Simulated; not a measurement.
# CdS (F-43m): S_i (4-fold void), q = 0, part 2 of 2

Aim: the structure, spin and electronic states of S_i (4-fold void) in CdS (F-43m) with charge 0. The model is a cell of 54 host atoms with 1 S put in.

Plane-wave PAW DFT, r2SCAN; relaxation and single points of a defect supercell.

So far. Step 2 (Geometry, r2SCAN): Among the atoms that came to bonding distance: S16–S55 2.11 Å (from 2.94).

## (3) Single point on the relaxed structure

Level of this step: plane-wave PAW DFT, r2SCAN; single point of a neutral defect supercell on the structure relaxed with r2SCAN; PAW set soft_1.

The relaxed structure is kept and the sampling changed to a 2×2×2 shifted mesh. This run also reports how far each state near the gap is spread.

The sampling is now a 2×2×2 shifted mesh.

The input, q0.point/input.yaml:

```yaml
crystal:
  checkpoint: "../q0.relax.run"
  host: checkpoint
basis:
  ecutwfc: 500
  xc_grid: 2
hamiltonian:
  xc: r2scan
  pseudopotentials: { kind: paw, paw: { folder: soft_1 } }
kpoints:
  mp_grid: { grid: [2, 2, 2], shift: [0.5, 0.5, 0.5] }
scf:
  occupations: { method: fermi_dirac, width: 0.01 }
  max_iter: 60
output:
  forces: true
  eigenvalues: true
  charged_corrections:
    epsilon: 6.49
    static_epsilon: 10.34
    defect_position: [0.083333, 0.75, 0.75]
  eigenstates: { localisation: true }
  populations: true
  band_densities: [{ bands: [v1, v1] }, { bands: [c1, c1] }]
  write_density: true
  write_potential: true
  volumetric_format: npy
checkpoint:
  read: "../q0.relax.run"
  write: "../q0.point.run"
  compress: false
  write_wavefunctions: false
  write_every: 100000
```

Run with:

```bash
dft run input.yaml --threads 6 --pin off --max-ram 37683MiB --backend cuda --events-out ev --progress --plain --runs-dir out
```

Numbers of over 12 decimals in the logs are rounded to 6 here.

The program printed:

```text
[...]
crystal.checkpoint: the structure is that of <dir>, a `relax` run, at its step 21: its result, under r2scan at a charge of 0 e; 55 atoms read, 0 with a starting moment; crystal.structure_sha256 for this input is
[...]
GPU FFT provider: cuFFT
GPU libraries: cuBLAS 13.8.2, cuFFT 12.4.0, cuSOLVER 12.3.4
Crystal: 55 atoms, lattice volume = 1371.338 Å³
Basis set: ecut = 500 eV, 34717 PW (Γ), exchange–correlation on 192×192×192 points (8 copies of the dense FFT grid, shifted against one another)
Bands: 425, of which v1, the nominal top of the filled ones, is band 354 counted from 1 (353 counted from 0)
Symmetry: 1 space group operations
[...]
k-points: 4 of 8 (time reversal used)
[...]
Stability of the state it starts from, as read at its close in the unpolarized treatment: not read negative (Ritz values of 1 − χ₀K, real part plus size of imaginary part, from 1.0 to 2.4, by its mixing steps under no symmetry)
[...]
GPU buffer pool allocated for 884736 grid points (all kernels)
[...]
SCF iter   7: F=-248647.143910 eV  HF=-248647.143910 eV  |F-HF|=2.84e-8  |Δ(HF+E_count)|=   5.60e-8  Δρ=1.95e-6  dr2=5.58e-8  dr2_τ=3.39e-9  ethr=1.41e-11  ⟨swp⟩=21.0  Hψ=23641  notcnv=0
SCF 1 converged in 7 iterations: F = -248647.143910 eV  dr2 = 5.58e-8
[...]
SCF converged after 7 iterations
Free energy (F): -248647.143910 eV
[...]
Internal energy: -248647.143910 eV  (E = F + TS)
E sigma→0 (E₀):  -248647.143910 eV
Fermi energy:    7.731106 eV
[...]
--- Forces (eV/Å), atoms counted from 1 ---
  atom   1  Cd     0.03176129     0.03494173     0.02902314
  atom   2  S     -0.04765718    -0.06880394    -0.00034040
  [... 2 atoms left out ...]
  atom   5  Cd     0.03808249     0.01037742     0.02135035
  [... 4 atoms left out ...]
  atom  10  S     -0.02123353    -0.02304230    -0.02855113
  [... 1 atom left out ...]
  atom  12  S     -0.04263443     0.00717941    -0.06850639
  atom  13  Cd     0.02338448     0.04588572     0.04487583
  [... 3 atoms left out ...]
  atom  17  Cd     0.02620225     0.03263732     0.03278868
  [... 17 atoms left out ...]
  atom  35  Cd     0.01465747     0.03290101     0.00869605
  [... 12 atoms left out ...]
  atom  48  S     -0.03110486    -0.03771073    -0.04148109
  [... 3 atoms left out ...]
  atom  52  S     -0.02707233    -0.02526570    -0.02482779
  [... 1 atom left out ...]
  atom  54  S     -0.02413251    -0.01898083    -0.03590240
  atom  55  S      0.02958688    -0.11818697     0.12490374
  max |Σ_I F_I| component: 1.74e-3 eV/Å
--- Band table (eV) ---
[...]
[... further k-points left out ...]
--- Löwdin populations: 55 sites ---
  site symbol       q [e]
     0     Cd     18.7019
     1      S      7.0987
  [... 2 atoms left out ...]
     4     Cd     18.6904
  [... 4 atoms left out ...]
     9      S      7.1040
  [... 1 atom left out ...]
    11      S      7.0996
    12     Cd     18.7015
  [... 3 atoms left out ...]
    16     Cd     18.7007
  [... 17 atoms left out ...]
    34     Cd     18.7039
  [... 12 atoms left out ...]
    47      S      7.1093
  [... 3 atoms left out ...]
    51      S      7.1017
  [... 1 atom left out ...]
    53      S      7.1023
    54      S      6.6110
  spilling = 0.007198 (of n_electrons = 708.000000)
--- Band densities, each state counted as filled ---
  window                                       electrons  max residual (eV)  cut levels
  bands: [v1, v1]                               2.000000             2.8e-9           0
  bands: [c1, c1]                               2.000000             1.7e-4           0
```

Run time: 11 s. Hardware: 1 × NVIDIA H100 80GB HBM3 with 6 threads of AMD EPYC 7R13 (Zen 3), shared host; peak memory 3 GiB; 44 s of CPU time.

Under r2SCAN at a 2×2×2 shifted mesh the largest force component on this structure is 0.13 eV/Å, so it isn't at rest in these settings.

From eigenstates.tsv, first k-point; energies on the run's zero. The participation number counts the atoms that a state is spread over, of 55; bands count from 0.

```tsv
spin	band	energy (eV)	occupation	participation	largest share on	share
both	348	6.020	2.00	34.9	S44	0.06
both	349	6.056	2.00	37.9	S24	0.04
both	350	6.346	2.00	35.4	S42	0.05
both	351	6.386	2.00	37.8	S24	0.04
both	352	6.704	2.00	5.8	S16	0.31
both	353	6.909	2.00	4.3	S55	0.36
both	354	8.475	0.00	52.8	Cd45	0.02
both	355	9.648	0.00	50.1	Cd23	0.03
both	356	9.954	0.00	45.0	Cd51	0.05
both	357	9.991	0.00	40.2	Cd13	0.05
both	358	10.031	0.00	45.2	Cd7	0.05
```

Under r2SCAN at the first k-point of a 2×2×2 shifted mesh, the highest filled state is spread over 4 of 55 atoms, and the lowest empty one, 1.57 eV above it, is spread over 53 of 55 atoms.

Valence electrons by atom (Löwdin), nearest atoms first, with the excess over far atoms of the same element, which can also hold differences between inequivalent host sites (the log counts sites from 0):

```tsv
atom	distance from the centre (Å)	electrons	excess
S55	2.16	6.611	-0.497
Cd5	2.48	18.690	-0.013
Cd17	2.60	18.701	-0.002
Cd13	2.61	18.701	-0.002
Cd35	2.69	18.704	0.001
S12	2.95	7.100	-0.008
S52	2.96	7.102	-0.006
S48	2.98	7.109	0.001
```

Smooth density of the highest filled band in the ac plane at fractional y = 0.750, through the centre.

Values in units of 1e-2 Å⁻³, 13 rows by 16 columns, each cell a mean:
```
0.0 0.0 0.0 0.0 0.0 0.0 0.0 0.0 0.0 0.0 0.0 0.0 0.0 0.0 0.0 0.0
0.0 0.0 0.0 0.1 0.1 0.0 0.0 0.0 0.0 0.0 0.0 0.0 0.0 0.0 0.0 0.0
0.1 0.4 0.5 0.4 1.5 0.6 0.1 0.0 0.0 0.0 0.0 0.0 0.0 0.0 0.0 0.0
0.0 0.3 1.3 1.1 2.7 2.3 0.4 0.1 0.0 0.0 0.0 0.0 0.0 0.0 0.0 0.0
0.0 0.1 0.4 0.8 0.6 1.0 0.4 0.1 0.0 0.0 0.0 0.0 0.0 0.0 0.0 0.0
0.0 0.0 0.0 0.1 0.1 0.1 0.1 0.0 0.0 0.0 0.0 0.0 0.0 0.0 0.0 0.0
0.0 0.0 0.0 0.0 0.0 0.0 0.0 0.0 0.0 0.0 0.0 0.0 0.0 0.0 0.0 0.0
0.0 0.0 0.0 0.0 0.0 0.0 0.0 0.0 0.0 0.0 0.0 0.0 0.0 0.0 0.0 0.0
0.0 0.0 0.0 0.0 0.0 0.0 0.0 0.0 0.0 0.0 0.0 0.0 0.0 0.0 0.0 0.0
0.0 0.0 0.0 0.0 0.0 0.0 0.0 0.0 0.0 0.0 0.0 0.0 0.0 0.0 0.0 0.0
0.0 0.0 0.0 0.0 0.0 0.0 0.0 0.0 0.0 0.0 0.0 0.0 0.0 0.0 0.0 0.0
0.0 0.0 0.0 0.0 0.0 0.0 0.0 0.0 0.0 0.0 0.0 0.0 0.0 0.0 0.0 0.0
0.0 0.0 0.0 0.0 0.0 0.0 0.0 0.0 0.0 0.0 0.0 0.0 0.0 0.0 0.0 0.0
```
Columns run along a (12.5 Å), rows up along c (12.5 Å).

Smooth density of the lowest empty band in the ac plane at fractional y = 0.750, through the centre.

Ten steps, logarithmic in the rise over the least value, from '0' (0.16 × 1e-3 Å⁻³) to '9' (2.65 × 1e-3 Å⁻³), each cell a mean:
```
89887889998899887889998899877889988
98877678899999876678999999876678899
99876656789999876556789999875556789
88877776567899886555678999876545678
88777788755788887766678899987666677
88776788864577888887778889988887778
88776567752467788899988988889999888
98876543102467778899988998888999988
88876544444567666789998888877789988
99875434566677665568999998765678899
99876422467787765446789999865446789
99987532356788776445678999876444678
89988765556788887665678899987655678
89998887777788888877778899998887788
99999999888888888898888999999999889
99888899988998888899988999888999988
89887789998889887889998898887889987
99876667899888876678899888876678999
99876445689999876556789998865456789
99887544567899887655678898876445678
89988765567889988766677888887655678
89998887777888998888888888888877788
99999999999999999999999999888898889
99988999999999888999999999888899888
```
Columns run along a (12.5 Å), rows up along c (12.5 Å).

Electrostatic potential energy in the ac plane at fractional y = 0.750, through the centre. With pseudopotentials it is smooth inside the atoms' cores, unlike the true potential.

Ten even steps from '0' (-5 eV) to '9' (12 eV), each cell a mean:
```
16899997400016899997400047999987300
35799999741004799999752136899998742
77899999987556899999987667899999987
99999999999888899999999888999999999
99999988999999999999999999999999999
99999987679999999998889999999998899
89999987557899999987667899999987667
68999998756789999987311478999986312
15899999876678999997500047999987300
25799999987678999999752147899998742
67899999998888999999987777899999987
88999999999999999999999988999999999
99999999999999999999999999999999999
99999999999999999999999999999998899
89999998777899999988777899999987667
58999987532578999987533579999986212
15899998620037899998620157999987300
25799999862126899999863247899998741
67899999987667899999987777899999987
88999999999988999999999988999999999
99999999999999999999999999999999999
99999999899999999999899999999998899
89999987666889999987667899999987667
68999987301368999987312478999986212
```
Columns run along a (12.5 Å; values clipped at the 3rd and 97th percentile), rows up along c (12.5 Å).

From the caveats of place-levels on the r2SCAN run of this state at a 2×2×2 shifted mesh, each cut to its opening words:

- charge 0: its alignment with the host at atomic sites is doubtful: a part of the defect, S at [0.2394, 0.0204, 0.5246], stands 3.83 Å off the defect's place or the [...]
- charge 0: the far atoms show a dipole or second moment of the defect's charge, for which the correction takes or leaves out 0.092 eV: further moments aren't read, and [...]

## (4) Summary of results

```yaml
charge: 0
total_moment: none, the run has no spin polarisation
energy_gained_in_the_first_finished_relaxation_of_this_state_as_set_up: 3.44 eV, from the start as set up
largest_displacement_from_the_places_given_at_the_start: 2.15 Å
neighbours_of_s55: S 2.11, Cd 2.48, Cd 2.58, Cd 2.99, S 3.20, S 3.52, S 3.55 Å
highest_filled_state_at_the_first_k_point: spread over 4 of 55 atoms
lowest_empty_state_at_the_first_k_point: 1.57 eV above it, spread over 53 of 55 atoms
```

At charge 0 the cell relaxes by 3.44 eV from its start (a figure that depends in part on that start) in its first finished relaxation; after the last one (r2SCAN) atoms stand up to 2.15 Å from the places given at the start; at the first k-point the highest filled state is spread over 4 of 55 atoms and the lowest empty one lies 1.57 eV above it. place-levels (r2SCAN) holds charge 0 at 0 μB, and puts (+1/0) at 0.41 eV and (0/−1) at 2.67 eV (no change of the lowest state) above the valence top, with a gap of 1.54 eV. The energy fell by 3.438 eV from the randomly displaced start; against the sites as typed, S55 ends farthest off, by 2.15 Å, once the mean shift is taken out. S55 ends 2.16 Å from where it was put, so the defect's name tells the start alone. What this leaves open: r2SCAN makes the gap too small and tends to spread out bound carriers; spin–orbit coupling, which can matter with heavy atoms, is left out; force components of up to 0.13 eV/Å remain in a run at the final settings.

[Logs are printed without paths, hosts, clocks, repeated set-up lines and the standing remarks that a program may print on its own settings, such as how far it seeks lower states.]

[Hosts, paths, dates, database ids (printed as entryN), source tags and the programs' standing remarks are cut or masked in the printed files.]

[A defect's name tells the site on which it was built; relaxed atoms can leave that site.]

[For some hosts the program warned that the k-mesh of the response run may be too coarse for force constants and the static dielectric constant; such warnings are not shown here.]
